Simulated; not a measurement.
# Se_O in Al2O3 (R-3c), charge +1, part 2 of 2

One charge state (+1) of a substitutional impurity in Al2O3 (R-3c), run in a cell of 80 host atoms with 1 O taken out and 1 Se put in.

Plane-wave PAW DFT, PBEsol; relaxation and single points of a defect supercell at fixed charge in a uniform background.

So far: Set-up; Geometry, PBEsol.

### Step 3. Single point on the relaxed structure

Level of this step: plane-wave PAW DFT, PBEsol; single point of a charged defect supercell on the structure relaxed with PBEsol; PAW set soft_1.

The relaxed structure is kept and the sampling changed to a 2×2×2 shifted mesh. This run also reports how far each state near the gap is spread, and the spin density at the nuclei.

The sampling is now a 2×2×2 shifted mesh.

qp1_M1.point/input.yaml reads:

```yaml
crystal:
  checkpoint: "../qp1_M1.relax.run"
  host: checkpoint
total_charge: 1
basis:
  ecutwfc: 420
  xc_grid: 2
hamiltonian:
  xc: pbesol
  pseudopotentials: { kind: paw, paw: { folder: soft_1 }, xc_functional: pbe }
kpoints:
  mp_grid: { grid: [2, 2, 2], shift: [0.5, 0.5, 0.5] }
magnetization:
  spin_polarized: true
  initial_magnetization: 1
  spin_locking: { lock_magnetization: hard }
scf:
  occupations: { method: fermi_dirac, width: 0.01 }
  max_iter: 60
output:
  forces: true
  eigenvalues: true
  charged_corrections:
    epsilon: [3.29, 3.29, 3.26]
    static_epsilon: [9.66, 9.66, 11.75]
    defect_position: [0.625, 0.277916, 0.472084]
  eigenstates: { localisation: true }
  populations: true
  efg: {}
checkpoint:
  read: "../qp1_M1.relax.run"
  write: "../qp1_M1.point.run"
  compress: false
  write_wavefunctions: false
  write_every: 100000
```

The run is started by

```sh
$ dft run input.yaml --threads 4 --pin off --max-ram 7536MiB --backend cpu --events-out ev --progress --plain --runs-dir out
```

Numbers of over 12 decimals in the logs are rounded to 6 here.

The log of the run:

```text
[...]
crystal.checkpoint: the structure is that of <dir>, a `relax` run, at its step 8: its result, under pbesol at a charge of 1 e; 80 atoms read, 0 with a starting moment; crystal.structure_sha256 for this input is
[...]
Crystal: 80 atoms, lattice volume = 684.717 Å³
Basis set: ecut = 420 eV, 13355 PW (Γ), exchange–correlation on 144×144×144 points (8 copies of the dense FFT grid, shifted against one another)
Bands: 277, of which v1, the nominal top of the filled ones, is band 197 counted from 1 (196 counted from 0)
Symmetry: 1 space group operations
[...]
k-points: 4 of 8 (time reversal used)
[...]
Starting moments: Σ|m| = 1 μB on 80 of 80 sites; this step starts from the density that it was given
[...]
SCF iter   7: F=-48697.503456 eV  HF=-48697.503456 eV  |F-HF|=1.25e-9  |Δ(HF+E_count)|=   4.28e-9  Δρ=6.20e-7 (↑5.44e-7 ↓6.20e-7)  dr2=7.42e-9  dr2_m=1.86e-10  M=1.000 μB ∫|m|=1.077 μB  ethr=1.62e-11  ⟨swp⟩=3.5  Hψ=5844  notcnv=0
SCF 1 converged in 7 iterations: F = -48697.503456 eV  dr2 = 7.42e-9
[...]
SCF converged after 7 iterations
Stability checked in part: among states of this total moment the steps that led to this state did not find it unstable. No probe was made; neither looks for a lower state of another moment (fixed_total_moment; see scf.lower_state_search)
Magnetization: 1.0000 μB (197.0000 up, 196.0000 down)
Absolute magnetization: 1.0704 μB (∫|ρ↑−ρ↓|, with the PAW one-centre terms)
[...]
Per-site moments (μB) at R_I (Å): [(4.3088934357553796e-5, 0.755074), (-0.00103436, 0.723772), (5.681904776335509e-6, 0.765752), [... 77 left out ...]
Free energy (F): -48697.503456 eV
[...]
Internal energy: -48697.503456 eV  (E = F + TS)
E sigma→0 (E₀):  -48697.503456 eV
Fermi energy:    9.183983 (↑ 11.544803, ↓ 9.169491) eV
[...]
--- Forces (eV/Å), atoms counted from 1 ---
  atom   1  Al    -0.00260814    -0.00386872    -0.00051331
  atom   2  Al    -0.01748869    -0.01237670     0.00000320
  [... 13 atoms left out ...]
  atom  16  O      0.01059118    -0.00320505    -0.00255120
  [... 24 atoms left out ...]
  atom  41  Al     0.01987437     0.01334030    -0.01119698
  [... 3 atoms left out ...]
  atom  45  O     -0.00321617     0.00115359     0.00179567
  [... 3 atoms left out ...]
  atom  49  Se    -0.00634443     0.02388023     0.00148056
  [... 3 atoms left out ...]
  atom  53  Al     0.00157229    -0.01704473     0.00580462
  atom  54  Al     0.00692893    -0.01418354    -0.00157161
  [... 2 atoms left out ...]
  atom  57  O     -0.00174391     0.00189945     0.00245846
  atom  58  O     -0.01771662     0.01259021    -0.00890721
  [... 21 atoms left out ...]
  atom  80  O     -0.00903172    -0.00368704    -0.00014024
  max |Σ_I F_I| component: 2.77e-6 eV/Å
--- PAW observables at the nuclei: V_zz in 10²¹ V/m², potentials from the cell's mean, atoms counted from 1 ---
  [... 2 lines on atoms farther from the defect left out ...]
  atom   2  Al V_zz =    -3.142828   η = 0.5782   by run symmetry: allowed
            electrostatic potential = -1232.409453 V   contact ρ = 10083.013294 e/Å³   contact ρ_s (e/Å³): all electrons -0.074229, valence -0.075392
  [... 26 lines on atoms farther from the defect left out ...]
  atom  16  O  V_zz =    +3.284047   η = 0.7332   by run symmetry: allowed
[...]
atom  41  Al V_zz =    -3.125398   η = 0.5684   by run symmetry: allowed
[...]
atom  45  O  V_zz =    -3.079900   η = 0.7646   by run symmetry: allowed
[...]
atom  49  Se V_zz =   +50.294984   η = 0.0314   by run symmetry: allowed
[...]
atom  53  Al V_zz =    -2.086100   η = 0.7087   by run symmetry: allowed
[...]
atom  54  Al V_zz =    -2.059831   η = 0.7193   by run symmetry: allowed
[...]
atom  57  O  V_zz =    -3.092460   η = 0.7674   by run symmetry: allowed
[...]
atom  58  O  V_zz =    -3.766080   η = 0.6813   by run symmetry: allowed
[...]
atom  80  O  V_zz =    +3.294235   η = 0.7238   by run symmetry: allowed
[...]
F Makov-Payne    = n/a  (the rows are of the electrons' constant alone; dft place-levels tells what screens the charge)
[...]
--- Band table (eV; the first three rows and the last of 8) ---
[...]
[... further k-points left out ...]
--- Löwdin populations: 80 sites ---
  site symbol       q [e]    m [muB]
     0     Al      1.7306    -0.0007
     1     Al      1.8587    -0.0053
  [... 13 atoms left out ...]
    15      O      6.7737     0.0018
  [... 24 atoms left out ...]
    40     Al      1.8591    -0.0052
  [... 3 atoms left out ...]
    44      O      6.7432     0.0771
  [... 3 atoms left out ...]
    48     Se     15.8316     0.5925
  [... 3 atoms left out ...]
    52     Al      1.8133     0.0118
    53     Al      1.8129     0.0124
  [... 2 atoms left out ...]
    56      O      6.7427     0.0785
    57      O      6.7678     0.0195
  [... 21 atoms left out ...]
    79      O      6.7738     0.0014
  spilling = 0.007766 (of n_electrons = 393.000000)
```

The job ended after 2.4 min (4 threads of Arm Neoverse V1, shared host; peak memory 4.1 GiB).

The column dr2 measures how far the density is from self-consistency, as an energy; F and HF (Harris–Foulkes) agree once it is small.

Under PBEsol at a 2×2×2 shifted mesh the largest force component on this structure is 0.02 eV/Å.

States next to the filling edge at the first k-point, on the run's own zero (eigenstates.tsv). The participation number counts the atoms that a state is spread over, of 80; bands count from 0.

| spin | band | energy (eV) | occupation | participation | largest share on | share |
| --- | --- | --- | --- | --- | --- | --- |
| down | 190 | 7.545 | 1.00 | 30.8 | O56 | 0.07 |
| down | 191 | 7.605 | 1.00 | 36.0 | O18 | 0.06 |
| down | 192 | 7.677 | 1.00 | 39.9 | O10 | 0.05 |
| down | 193 | 7.709 | 1.00 | 47.0 | O80 | 0.04 |
| down | 194 | 8.409 | 1.00 | 9.1 | Se49 | 0.28 |
| down | 195 | 8.842 | 1.00 | 7.0 | Se49 | 0.34 |
| down | 196 | 9.513 | 0.00 | 4.0 | Se49 | 0.48 |
| down | 197 | 14.226 | 0.00 | 78.6 | O25 | 0.02 |
| down | 198 | 15.654 | 0.00 | 76.9 | O25 | 0.02 |
| down | 199 | 16.113 | 0.00 | 16.7 | Se49 | 0.14 |
| down | 200 | 16.341 | 0.00 | 21.6 | Se49 | 0.14 |
| up | 191 | 7.590 | 1.00 | 36.4 | O18 | 0.06 |
| up | 192 | 7.668 | 1.00 | 39.0 | O10 | 0.05 |
| up | 193 | 7.696 | 1.00 | 46.7 | O80 | 0.04 |
| up | 194 | 8.292 | 1.00 | 9.8 | Se49 | 0.27 |
| up | 195 | 8.691 | 1.00 | 7.5 | Se49 | 0.32 |
| up | 196 | 8.863 | 1.00 | 4.7 | Se49 | 0.43 |
| up | 197 | 14.216 | 0.00 | 78.6 | O25 | 0.02 |
| up | 198 | 15.640 | 0.00 | 76.7 | O25 | 0.02 |
| up | 199 | 15.987 | 0.00 | 14.7 | Se49 | 0.15 |
| up | 200 | 16.273 | 0.00 | 20.1 | Se49 | 0.14 |
| up | 201 | 16.512 | 0.00 | 50.9 | Se49 | 0.05 |

Under PBEsol at the first k-point of a 2×2×2 shifted mesh, the highest filled state is spin up, spread over 5 of 80 atoms, and the lowest empty one, 0.65 eV above it, is spin down, spread over 4 of 80 atoms.

Valence electrons by atom (Löwdin), nearest atoms first, with the excess over far atoms of the same element, which can also hold differences between inequivalent host sites (the log counts sites from 0):

| atom | distance from the centre (Å) | electrons | excess |
| --- | --- | --- | --- |
| Se49 | 0.22 | 15.832 | - |
| Al54 | 2.15 | 1.813 | 0.078 |
| Al53 | 2.16 | 1.813 | 0.078 |
| Al41 | 2.27 | 1.859 | 0.124 |
| Al2 | 2.28 | 1.859 | 0.124 |
| O16 | 2.58 | 6.774 | 0.004 |
| O80 | 2.58 | 6.774 | 0.004 |
| O57 | 2.66 | 6.743 | -0.027 |

The largest moments in the atoms' spheres: Se49 0.28, O57 0.07, O45 0.07, O47 0.05, O65 0.05, O58 0.02 μB.

Contact couplings A = (2/3) μ0 ge μB gN μN ρs / (2S h), for each element's most abundant magnetic isotope:

| atom | isotope | distance from the centre (Å) | contact spin density (e/Å³) | A (MHz) |
| --- | --- | --- | --- | --- |
| Se49 | 77Se | 0.22 | 0.256 | 32.5 |
| O57 | 17O | 2.66 | 0.277 | -24.9 |
| O45 | 17O | 2.67 | 0.273 | -24.5 |
| Al54 | 27Al | 2.15 | 0.0835 | 14.4 |
| Al53 | 27Al | 2.16 | 0.0801 | 13.8 |
| Al2 | 27Al | 2.28 | -0.0742 | -12.8 |
| Al41 | 27Al | 2.27 | -0.0739 | -12.8 |
| O47 | 17O | 2.81 | 0.102 | -9.2 |
| O65 | 17O | 2.80 | 0.0966 | -8.7 |
| Al12 | 27Al | 4.68 | 0.0424 | 7.3 |

### Step 4. Results

| Item | Value |
| --- | --- |
| charge | +1 |
| total moment | 1.00 μB, locked in the input |
| energy gained in the first finished relaxation of this state as set up | 8.78 eV, from the randomly displaced start |
| largest displacement from the ideal sites | 0.41 Å |
| neighbours of Se49 | Al 2.17, Al 2.17, Al 2.32, Al 2.32, O 2.68, O 2.68, O 2.73, O 2.73 Å |
| correction by place-levels, image charge and alignment (PBEsol) | 0.49 eV |
| move of Se49 off its site | 0.22 Å |
| highest filled state at the first k-point | spin up, spread over 5 of 80 atoms |
| lowest empty state at the first k-point | 0.65 eV above it, spin down, spread over 4 of 80 atoms |
| largest moment in an atom's sphere | 0.28 μB on Se49 |
| largest contact hyperfine coupling | 33 MHz (77Se, Se49) |

**Reading.** At charge +1 the cell relaxes by 8.78 eV from its start (a figure that depends in part on that start) in its first finished relaxation; after the last one (PBEsol) atoms stand up to 0.41 Å from the ideal sites; at the first k-point the highest filled state is spread over 5 of 80 atoms and the lowest empty one lies 0.65 eV above it. place-levels (PBEsol) holds charge +1 at 1 μB, and puts (+1/0) at 1.45 eV above the valence top, with a gap of 6.04 eV. The energy fell by 8.784 eV from the randomly displaced start; against the sites as typed, Al2 ends farthest off, by 0.41 Å, once the mean shift is taken out. Against a neutral run at the same places, place-levels reads the difference in charge as narrow (0.96 Å where it is widest against the cell, wide from 1.36 Å); the carrier so read can be that of either run. What this leaves open: PBEsol makes the gap too small and tends to spread out bound carriers.

[Logs are printed without paths, hosts, clocks, repeated set-up lines and the standing remarks that a program may print on its own settings, such as how far it seeks lower states.]

[Hosts, paths, dates, database ids (printed as entryN), source tags and the programs' standing remarks are cut or masked in the printed files.]

[A defect's name tells the site on which it was built; relaxed atoms can leave that site.]

[For some hosts the program warned that the k-mesh of the response run may be too coarse for force constants and the static dielectric constant; such warnings are not shown here.]
